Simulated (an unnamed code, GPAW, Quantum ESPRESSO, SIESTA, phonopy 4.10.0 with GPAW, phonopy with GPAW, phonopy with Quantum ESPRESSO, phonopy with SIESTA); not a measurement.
# WS2 (Tungstenite): frozen phonons in the unit cell, part 3 of 3

Aim: the zone-centre modes of WS2 (Tungstenite) from the forces on displaced atoms, in more than one program.

Quantum ESPRESSO 7.5; DFT LDA, scalar-relativistic, plane waves, JTH PAW pseudopotentials (first level; the others are named where they enter).

So far, highest optical zone-centre mode (no LO-TO term) (cm⁻¹): step 5 (force constants by phonopy, Quantum ESPRESSO LDA (own cell)) 442; step 8 (force constants by phonopy, SIESTA LDA SZP) 442.

The database entry behind the starting cell differs from later determinations by our own check (an axis about 1.4 % long against later determinations), so it need not match the best structure at ambient conditions.

### Step 12. Force constants by phonopy, GPAW LDA szp(dzp)

Level of this step: DFT LDA, scalar-relativistic, numerical atomic orbitals (szp(dzp)), GPAW PAW setups (phonopy 4.10.0 with GPAW).

The input, phonons.py:

```python
import numpy as np
import phonopy

ph = phonopy.load('phonopy_disp.yaml', produce_fc=False, is_nac=False)
f = np.load('forces.npy')
ph.forces = f - f.mean(axis=1, keepdims=True)
ph.produce_force_constants()
ph.symmetrize_force_constants()
ph.run_qpoints([[0, 0, 0]])
print('THz', np.round(ph.qpoints.frequencies[0], 3))
ph.set_irreps([0, 0, 0], degeneracy_tolerance=0.05)
ph.show_irreps()
```

On the command line:

```bash
python phonons.py
```

What it wrote:

```text
THz [-1.827 -1.49  -1.49  -0.     0.     0.     8.295  8.295  8.39   8.39
 10.438 10.438 10.761 10.761 11.571 11.801 12.859 13.185]

-------------------------------
  Irreducible representations
-------------------------------
q-point: [0. 0. 0.]
Point group: 6/mmm
Point group at q-point: 6/mmm

Original rotation matrices:

     1         2         3         4         5         6
 --------  --------  --------  --------  --------  --------
  1  0  0  -1  0  0   1 -1  0  -1  1  0   0 -1  0   0  1  0
  0  1  0   0 -1  0   1  0  0  -1  0  0   1 -1  0  -1  1  0
  0  0  1   0  0 -1   0  0  1   0  0 -1   0  0  1   0  0 -1

     7         8         9        10        11        12
 --------  --------  --------  --------  --------  --------
[...]
13        14        15        16        17        18
 --------  --------  --------  --------  --------  --------
[...]
19        20        21        22        23        24
[...]
Transformation matrix:

 1.000 -0.000  0.000
 0.000  1.000  0.000
 0.000  0.000  1.000

[...]
C2''       sgv       C2'       sgd      C2''       sgv
 --------  --------  --------  --------  --------  --------
[...]
C2'       sgd      C2''       sgv       C2'       sgd
 --------  --------  --------  --------  --------  --------
[...]
1  0  0  -1  0  0   1 -1  0  -1  1  0   0 -1  0   0  1  0
  0  0 -1   0  0  1   0  0 -1   0  0  1   0  0 -1   0  0  1

Character table:

  1 (  -1.827): B1g
    ( 1,   0.0) ( 1,   0.0) ( 1, 180.0) ( 1, 180.0) ( 1,   0.0) ( 1,   0.0)
    ( 1, 180.0) ( 1, 180.0) ( 1,   0.0) ( 1,   0.0) ( 1, 180.0) ( 1, 180.0)
    ( 1, 180.0) ( 1, 180.0) ( 1,   0.0) ( 1,   0.0) ( 1, 180.0) ( 1, 180.0)
[...]
2 (  -1.490): E2g
[...]
4 (   0.000): Not found. Try adjusting tolerance value in IRREPS.
[...]
7 (   8.295): E2u
[...]
9 (   8.390): E1g
[...]
11 (  10.438): E2g
[...]
13 (  10.761): E1u
[...]
15 (  11.571): B2u
[...]
16 (  11.801): A1g
[...]
17 (  12.859): B1g
[...]
18 (  13.185): A2u
[...]
( 1, 180.0) ( 1,   0.0) ( 1, 180.0) ( 1,   0.0) ( 1, 180.0) ( 1,   0.0)
    ( 1, 180.0) ( 1,   0.0) ( 1, 180.0) ( 1,   0.0) ( 1, 180.0) ( 1,   0.0)
```

Numbers from this step:

| Item | Value |
| --- | --- |
| highest optical zone-centre mode (no LO-TO term) | 439.8 cm⁻¹ |
| lowest optical zone-centre mode | -60.94 cm⁻¹ |

No LO-TO term; unit eigenvectors of the mass-weighted matrix. The modes at Γ (shares of kinetic energy by element, %) (negative means imaginary):

```csv
mode,frequency (cm⁻¹),W %,S %
1,-60.9,70,30
2,-49.7,71,29
3,-49.7,71,29
4,0.0,74,26
5,0.0,74,26
6,0.0,74,26
7,276.7,0,100
8,276.7,0,100
9,279.9,0,100
10,279.9,0,100
11,348.2,29,71
12,348.2,29,71
13,358.9,26,74
14,358.9,26,74
15,386.0,0,100
16,393.6,0,100
17,428.9,30,70
18,439.8,26,74
```

Displacements in mode 1 (-60.9 cm⁻¹), the largest set to 1:
```
W1   0.00  0.00 -0.91
W2   0.00  0.00  0.91
S3   0.00  0.00  1.00
S4   0.00  0.00 -1.00
S5   0.00  0.00  1.00
S6   0.00  0.00 -1.00
```

Displacements in mode 7 (276.7 cm⁻¹), the largest set to 1:
```
W1   0.00  0.00  0.00
W2   0.00  0.00  0.00
S3  -0.27 -1.00  0.00
S4   0.27  1.00  0.00
S5   0.27  1.00  0.00
S6  -0.27 -1.00  0.00
```

The highest optical mode goes from 441.6 cm⁻¹ in the first level to 439.8 cm⁻¹ in the same cell. An imaginary mode of 61i cm⁻¹ appears.

### Step 13. The two compared: Quantum ESPRESSO LDA JTH PAW 40 (own cell) and GPAW LDA szp(dzp)

Modes are paired by rank here, not by symmetry.

Numbers from this step:

| Property | Result |
| --- | --- |
| root-mean-square difference | 42.1 cm⁻¹ |
| largest difference | 93.13 cm⁻¹ |

The 12 of 15 modes that differ most. Frequencies side by side:

```csv
q (reciprocal lattice),mode,Quantum ESPRESSO LDA JTH PAW 40 (own cell) (cm⁻¹),GPAW LDA szp(dzp) (cm⁻¹)
0 0 0,4,27.79,-60.94
0 0 0,5,27.79,-49.71
0 0 0,6,43.42,-49.71
0 0 0,7,298,276.7
0 0 0,8,298,276.7
0 0 0,9,300.4,279.9
0 0 0,10,300.4,279.9
0 0 0,11,358.6,348.2
0 0 0,12,358.6,348.2
0 0 0,15,419.2,386
0 0 0,16,423.2,393.6
0 0 0,17,438.2,428.9
```

The largest difference on the solved modes is 93.1 cm⁻¹, 21 % of the first level's highest frequency, between 43 and 50i cm⁻¹ as paired by rank.

### Step 14. The ladder

Results are set side by side.

Optical modes at the zone centre, no LO-TO term. Levels:

```csv
level,volume (Å³/atom),highest (cm⁻¹),median (cm⁻¹),lowest optical (cm⁻¹),imaginary modes
Quantum ESPRESSO LDA JTH PAW 40 (own cell),17.16,441.6,358.6,27.8,0
SIESTA LDA SZP,17.16,441.9,360.8,48.8,0
GPAW LDA szp(dzp),17.16,439.8,348.2,-60.9,3
```

The highest mode spans 439.8 to 441.9 cm⁻¹ over the rows.

### Step 15. Results

- space group after relaxation: P6_3/mmc
- highest and lowest optical mode, Quantum ESPRESSO LDA JTH PAW 40 (own cell): 442 and 28 cm⁻¹
- highest and lowest optical mode, SIESTA LDA SZP: 442 and 49 cm⁻¹
- highest and lowest optical mode, GPAW LDA szp(dzp): 440 and -61 cm⁻¹
- highest optical zone-centre mode (no LO-TO term) (first level): 441.6 cm⁻¹

What this shows: With Quantum ESPRESSO LDA the optical modes of WS2 (Tungstenite) at the zone centre run from 28 to 442 cm⁻¹, so it is stable at Γ. Without the LO-TO term the highest polar mode is the transverse one. In the first level's cell, SIESTA LDA SZP misses Quantum ESPRESSO LDA JTH PAW 40 by 2.3 %, and GPAW LDA szp(dzp), the farthest, misses it by 9.5 % of its highest frequency (root mean square). SIESTA LDA SZP and GPAW LDA szp(dzp) stand 12 % apart by the same measure. Imaginary modes count as negative numbers here; near zero a small change of the force constants moves a frequency far, so these shares overstate differences in soft modes and another measure could rank the levels otherwise. The forces of GPAW LDA szp(dzp) don't sum to zero, a ripple of the grid, which takes part in the differences above. Where modes are paired by rank, a crossing of modes can hide larger changes than these shares show. Only GPAW LDA szp(dzp) has imaginary modes at the zone centre. No LO-TO term was added to the displaced-cell results, so polar modes near Γ lack their splitting. These are harmonic frequencies at zero temperature: anharmonic shifts and linewidths and thermal expansion are left out. Spin-orbit coupling is left out, which can matter for the heavy elements here. The unnamed code's run uses PAW files made for PBE under another functional.

Wall times in the study that this comes from, which may hold more runs than are used here (LDA, WS2, 6 atoms), on shared hosts:

| program | run | k-mesh | cutoff | basis | supercell | hardware | wall time |
| --- | --- | --- | --- | --- | --- | --- | --- |
| unnamed code | SCF | 6×6×2 | 420 eV | – | – | 4 threads of Arm Neoverse V1 | 1 s |

[Host names and launcher messages were left out of these logs when they were recorded.]

[Logs are printed without paths, hosts, clocks, repeated set-up lines and the standing remarks that a program may print on its own settings, such as how far it seeks lower states.]

[Hosts, paths, dates, database ids (printed as entryN), source tags and the programs' standing remarks are cut or masked in the printed files.]
